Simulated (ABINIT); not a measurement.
# H6PbCBr3N (Pm): G0W0 with ABINIT, start to end

Aim: the G0W0 gap of H6PbCBr3N (Pm) on PBEsol, step by step.

Program: ABINIT 10.8.3. Level of theory: PBEsol and many-body steps on it, plane waves. Results are calculated unless marked as measured.

**1. The structure**

It takes space group Pm (No. 6, monoclinic). The conventional cell has a = 6.039 Å, b = 6.060 Å, c = 6.128 Å, α = 90.00°, β = 90.07°, γ = 90.00°. Nearest to H lie 1 N at 1.04 Å. Nearest to H lie 1 C at 1.09 Å. Nearest to H lie 1 C at 1.10 Å. Pb has 6 Br at 2.98 to 3.11 Å nearest. Nearest to C lie 3 H at 1.09 to 1.10 Å and 1 N at 1.49 Å. Farther neighbours and most contacts between anions are not listed.

The cell and positions are those that the Materials Project relaxed with its own functionals (PBE, PBE+U or r2SCAN), kept fixed. Spin-orbit coupling is left out unless a step names it.

**2. Ground state**

This step: ABINIT 10.8.3; DFT, PBEsol, plane waves, norm-conserving pseudopotentials.

The ground-state density comes first.

File run.abi:

```
acell 3*1.0 Angstrom
rprim 
  6.038531000000 -0.000000000000 -0.000000000000
  -0.000000000000 6.059680000000 0.000000000000
  -0.007679000000 0.000000000000 6.128174000000
ntypat 5
znucl 1 82 6 35 7
natom 12
typat 1 1 1 1 1 1 2 3 4 4 4 5
xred 
  0.218258000000 0.862101000000 0.968190000000
  0.177786000000 0.000000000000 0.198636000000
  0.825095000000 0.851944000000 0.061619000000
  0.869341000000 0.000000000000 0.811715000000
  0.825095000000 0.148056000000 0.061619000000
  0.218258000000 0.137899000000 0.968190000000
  0.475266000000 0.500000000000 0.477994000000
  0.897311000000 0.000000000000 0.988520000000
  0.430028000000 0.500000000000 0.972748000000
  0.434852000000 0.000000000000 0.512708000000
  0.966538000000 0.500000000000 0.440736000000
  0.140606000000 0.000000000000 0.032465000000
pp_dirpath "pseudos"
pseudos "H.upf, Pb.upf, C.upf, Br.upf, N.upf"
ecut 37
ngkpt 4 4 4
nshiftk 1
shiftk 0 0 0
kptopt 1
chksymbreak 0
nband 54
occopt 1
tolvrs 1e-08
nstep 60
prtwf 0
optforces 0
optstress 0
indata_prefix "in"
outdata_prefix "out"
tmpdata_prefix "tmp"
```

Command:

```console
$ OMP_NUM_THREADS=1 mpirun -n 8 abinit run.abi > log
```

Numbers of over 12 decimals in the logs are rounded to 6 here.

The program printed:

```text
.Version 10.8.3 of ABINIT. v10.8.2 released Aug 2026.

 Symmetries : space group Pm (#  6); Bravais mP (primitive monocl.)
================================================================================
 Values of the parameters that define the memory need of the present run
     intxc =       0    ionmov =       0      iscf =       7    lmnmax =       6
     lnmax =       6     mgfft =      64  mpssoang =       3    mqgrid =    3171
     natom =      12  nloc_mem =       1    nspden =       1   nspinor =       1
    nsppol =       1      nsym =       2    n1xccc =    2501    ntypat =       5
    occopt =       1   xclevel =       2
-    mband =          54        mffmem =           1         mkmem =           4
       mpw =       16281          nfft =      262144          nkpt =          30
================================================================================
  Rough estimation (10% accuracy) of disk space for files :
================================================================================

--------------------------------------------------------------------------------
------------- Echo of variables that govern the present computation ------------
--------------------------------------------------------------------------------
 -outvars: echo values of preprocessed input variables --------
            acell      1.8897261259E+00  1.8897261259E+00  1.8897261259E+00 Bohr

      chksymbreak           0
             ecut      3.70000000E+01 Hartree
-          fftalg         312

              ixc     -116133
              kpt      0.00000000E+00  0.00000000E+00  0.00000000E+00
                       2.50000000E-01  0.00000000E+00  0.00000000E+00
                       5.00000000E-01  0.00000000E+00  0.00000000E+00
                       0.00000000E+00  2.50000000E-01  0.00000000E+00
                       2.50000000E-01  2.50000000E-01  0.00000000E+00
                       5.00000000E-01  2.50000000E-01  0.00000000E+00
                       0.00000000E+00  5.00000000E-01  0.00000000E+00
                       2.50000000E-01  5.00000000E-01  0.00000000E+00
                       5.00000000E-01  5.00000000E-01  0.00000000E+00
   [... 19 further rows ...]
                       2.50000000E-01  5.00000000E-01  5.00000000E-01
                       5.00000000E-01  5.00000000E-01  5.00000000E-01
         kptrlatt        4    0    0      0    4    0      0    0    4
          kptrlen      4.56446792E+01
P           mkmem           4
            natom          12
            nband          54
            ngfft          64      64      64
             nkpt          30
            nstep          60
             nsym           2
           ntypat           5
              occ      2.000000  2.000000  2.000000  2.000000  2.000000  2.000000
                       2.000000  2.000000  2.000000  2.000000  2.000000  2.000000
                       2.000000  2.000000  2.000000  2.000000  2.000000  2.000000
                       2.000000  2.000000  2.000000  2.000000  2.000000  2.000000
                       2.000000  2.000000  2.000000  2.000000  2.000000  2.000000
                       2.000000  2.000000  2.000000  2.000000  2.000000  2.000000
                       2.000000  2.000000  2.000000  2.000000  2.000000  2.000000
                       2.000000  2.000000  0.000000  0.000000  0.000000  0.000000
                       0.000000  0.000000  0.000000  0.000000  0.000000  0.000000
        optforces           0
        optstress           0
            prtwf           0
            rprim      6.0385310000E+00 -0.0000000000E+00 -0.0000000000E+00
[...]
spgroup           6

           tolvrs      1.00000000E-08

             xred      2.1825800000E-01  8.6210100000E-01  9.6819000000E-01
[...]
znucl        1.00000   82.00000    6.00000   35.00000    7.00000

================================================================================

 chkinp: Checking input parameters for consistency.

================================================================================
== DATASET  1 ==================================================================
-   mpi_nproc: 8, omp_nthreads: 1 (-1 if OMP is not activated)

--- !DatasetInfo
iteration_state: {dtset: 1, }
dimensions: {natom: 12, nkpt: 30, mband: 54, nsppol: 1, nspinor: 1, nspden: 1, mpw: 16281, }
cutoff_energies: {ecut:  37.0, pawecutdg:  -1.0, }
electrons: {nelect:   8.80000000E+01, charge:   0.00000000E+00, occopt:   1.00000000E+00, tsmear:   1.00000000E-02, }

 Real(R)+Recip(G) space primitive vectors, cartesian coordinates (Bohr,Bohr^-1):
 R(1)= 11.4111698  0.0000000  0.0000000  G(1)=  0.0876334  0.0000000  0.0001098
 R(2)=  0.0000000 11.4511356  0.0000000  G(2)=  0.0000000  0.0873276  0.0000000
 R(3)= -0.0145112  0.0000000 11.5805705  G(3)=  0.0000000  0.0000000  0.0863515
 Unit cell volume ucvol=  1.5132430E+03 bohr^3
 Angles (23,13,12)=  9.00000000E+01  9.00717953E+01  9.00000000E+01 degrees

 getcut: wavevector=  0.0000  0.0000  0.0000  ngfft=  64  64  64
         ecut(hartree)=     37.000   => boxcut(ratio)=   2.01829

--- Pseudopotential description ------------------------------------------------
- H Generated using ONCVPSP code by D. R. Hamann
-  1.00000   1.00000  180301                  znucl, zion, pspdat
[...]
_setup2: Arith. and geom. avg. npw (full set) are   16267.391   16267.385

================================================================================

--- !BeginCycle
iteration_state: {dtset: 1, }
solver: {iscf: 7, nstep: 60, nline: 4, wfoptalg: 0, }
tolerances: {tolvrs: 1.00E-08, }

     iter   Etot(hartree)      deltaE(h)  residm     vres2
 ETOT  1  -633.41609146618    -6.334E+02 2.749E+00 1.487E+03
 ETOT  2  -635.42611502969    -2.010E+00 4.131E-02 1.437E+02
 ETOT  3  -635.45609548678    -2.998E-02 8.555E-03 3.943E+01
 ETOT  4  -635.45858764870    -2.492E-03 5.263E-03 8.938E+00
 ETOT  5  -635.45879113879    -2.035E-04 2.567E-03 3.435E+00
 ETOT  6  -635.45895568817    -1.645E-04 2.169E-03 1.114E+00
 ETOT  7  -635.45898581128    -3.012E-05 7.755E-04 5.126E-02
 ETOT  8  -635.45898758344    -1.772E-06 9.253E-04 3.110E-03
 ETOT  9  -635.45898773115    -1.477E-07 3.904E-04 3.178E-04
 ETOT 10  -635.45898774894    -1.779E-08 4.351E-04 3.565E-05
 ETOT 11  -635.45898774991    -9.647E-10 4.315E-04 1.009E-05
 ETOT 12  -635.45898775034    -4.320E-10 4.804E-04 1.763E-06
 ETOT 13  -635.45898775038    -4.025E-11 4.100E-04 4.826E-07
 ETOT 14  -635.45898775038     4.206E-12 3.980E-04 3.826E-08
 ETOT 15  -635.45898775038    -3.070E-12 2.991E-04 3.994E-09

 At SCF step   15       vres2   =  3.99E-09 < tolvrs=  1.00E-08 =>converged.

--- !ResultsGS
iteration_state: {dtset: 1, }
comment   : Summary of ground state results
lattice_vectors:
- [ 11.4111698,  -0.0000000,  -0.0000000, ]
- [ -0.0000000,  11.4511356,   0.0000000, ]
- [ -0.0145112,   0.0000000,  11.5805705, ]
lattice_lengths: [  11.41117,   11.45114,   11.58058, ]
lattice_angles: [ 90.000,  90.072,  90.000, ] # degrees, (23, 13, 12)
lattice_volume:   1.5132430E+03
convergence: {deltae: -3.070E-12, res2:  3.994E-09, residm:  2.991E-04, diffor:  0.000E+00, }
etotal    :  -6.35458988E+02
entropy   :   0.00000000E+00
fermie    :   1.28454767E-02
cartesian_stress_tensor: null
pressure_GPa: null
xred      :
- [  2.1826E-01,   8.6210E-01,   9.6819E-01,  H]
- [  1.7779E-01,   0.0000E+00,   1.9864E-01,  H]
- [  8.2510E-01,   8.5194E-01,   6.1619E-02,  H]
- [  8.6934E-01,   0.0000E+00,   8.1172E-01,  H]
- [  8.2510E-01,   1.4806E-01,   6.1619E-02,  H]
- [  2.1826E-01,   1.3790E-01,   9.6819E-01,  H]
- [  4.7527E-01,   5.0000E-01,   4.7799E-01, Pb]
- [  8.9731E-01,   0.0000E+00,   9.8852E-01,  C]
- [  4.3003E-01,   5.0000E-01,   9.7275E-01, Br]
- [  4.3485E-01,   0.0000E+00,   5.1271E-01, Br]
- [  9.6654E-01,   5.0000E-01,   4.4074E-01, Br]
- [  1.4061E-01,   0.0000E+00,   3.2465E-02,  N]
cartesian_forces: null
force_length_stats: {min: null, max: null, mean: null, }

 Integrated electronic density in atomic spheres:
 ------------------------------------------------
 Atom  Sphere_radius  Integrated_density
[...]
================================================================================

 ----iterations are completed or convergence reached----

 Mean square residual over all n,k,spin=   71.862E-08; max=  29.914E-05
 reduced coordinates (array xred) for   12 atoms
[...]
0.897311000000      0.000000000000      0.988520000000
       0.430028000000      0.500000000000      0.972748000000
       0.434852000000      0.000000000000      0.512708000000
       0.966538000000      0.500000000000      0.440736000000
       0.140606000000      0.000000000000      0.032465000000
 rms dE/dt=  0.0000E+00; max dE/dt=  0.0000E+00; dE/dt below (all hartree)
    1       0.000000000000      0.000000000000      0.000000000000
    2       0.000000000000      0.000000000000      0.000000000000
    3       0.000000000000      0.000000000000      0.000000000000
    4       0.000000000000      0.000000000000      0.000000000000
    5       0.000000000000      0.000000000000      0.000000000000
    6       0.000000000000      0.000000000000      0.000000000000
    7       0.000000000000      0.000000000000      0.000000000000
    8       0.000000000000      0.000000000000      0.000000000000
    9       0.000000000000      0.000000000000      0.000000000000
   10       0.000000000000      0.000000000000      0.000000000000
[...]
cartesian coordinates (angstrom) at end:
[...]
8      5.410849     0.000000     6.057823
    9      2.589268     3.029840     5.961169
   10      2.621930     0.000000     3.141964
   11      5.833085     3.029840     2.700907
   12      0.848804     0.000000     0.198951
 length scales=  1.889726125908  1.889726125908  1.889726125908 bohr
              =  1.000000000000  1.000000000000  1.000000000000 angstroms
 prteigrs : about to open file out_EIG
 Fermi (or HOMO) energy (hartree) =   0.01285   Average Vxc (hartree)=  -0.29122
 Eigenvalues (hartree) for nkpt=  30  k points:
 kpt#   1, nband= 54, wtk=  0.01563, kpt=  0.0000  0.0000  0.0000 (reduced coord)
  -5.10515   -2.96050   -2.96030   -2.95967   -2.18588   -2.18498   -2.18400   -2.18361
  -2.18253   -2.18175   -2.18080   -2.18073   -2.17814   -2.17810   -2.17215   -2.17048
  -2.17044   -2.16574   -2.16574   -0.69727   -0.58832   -0.58743   -0.58544   -0.58472
  -0.58451   -0.49800   -0.48302   -0.47196   -0.44207   -0.31222   -0.30696   -0.23865
  -0.23322   -0.15617   -0.15548   -0.11020   -0.10942   -0.10440   -0.04532   -0.04251
  -0.04011   -0.03610   -0.02511   -0.02443    0.16198    0.20282    0.20595    0.22426
   0.22742    0.23433    0.23578    0.26999    0.27615    0.29252
 prteigrs : prtvol=0 or 1, do not print more k-points.

--- !EnergyTerms
iteration_state     : {dtset: 1, }
comment             : Components of total free energy in Hartree
kinetic             :  3.11206625204985E+02
hartree             :  2.43216434336051E+02
xc                  : -1.06966114845965E+02
Ewald energy        : -2.69920463035056E+02
psp_core            :  7.76287292691424E+00
local_psp           : -6.67110527842981E+02
non_local_psp       : -1.53647814494328E+02
total_energy        : -6.35458987750380E+02
total_energy_eV     : -1.72917199591557E+04
band_energy         : -1.08106319447858E+02

== END DATASET(S) ==============================================================
================================================================================

 -outvars: echo values of variables after computation  --------
           etotal     -6.3545898775E+02
            nband          54
             nkpt          30
          spgroup           6
 [... the other variables as echoed above ...]

 Calculation completed.
```

It took 3.7 min on 8 MPI ranks of Arm Neoverse V1, shared host; peak memory 1.5 GiB.

This step gave:

```
total energy               : -17291.7200 eV
gap                        : 2.005 eV
k of the valence top       : 0.5, 0.5, 0.5
k of the conduction bottom : 0.5, 0.5, 0.5
least direct gap           : 2.005 eV
```

The gap is direct, at (0.500, 0.500, 0.500).

[end of part 1 of 3]

[Paths, hosts, dates, memory and timing lines, banners, echoed tables and standing remarks are left out of the program output.]

[Logs are printed without paths, hosts, clocks, repeated set-up lines and the standing remarks that a program may print on its own settings, such as how far it seeks lower states.]

[Runs of the session that timed out or met a known fault of the program may be left out.]

[Hosts, paths, dates, database ids (printed as entryN), source tags and the programs' standing remarks are cut or masked in the printed files.]

[G0W0 gaps are taken among the corrected bands and points alone; a level outside them can change the order at an edge.]

[Where the unnamed code stands beside ABINIT at settings called matched, ABINIT's density can come from a denser mesh and the files from another edition; pairs whose starting gaps differed by over 0.03 eV were left out, so agreement reads better than it is.]
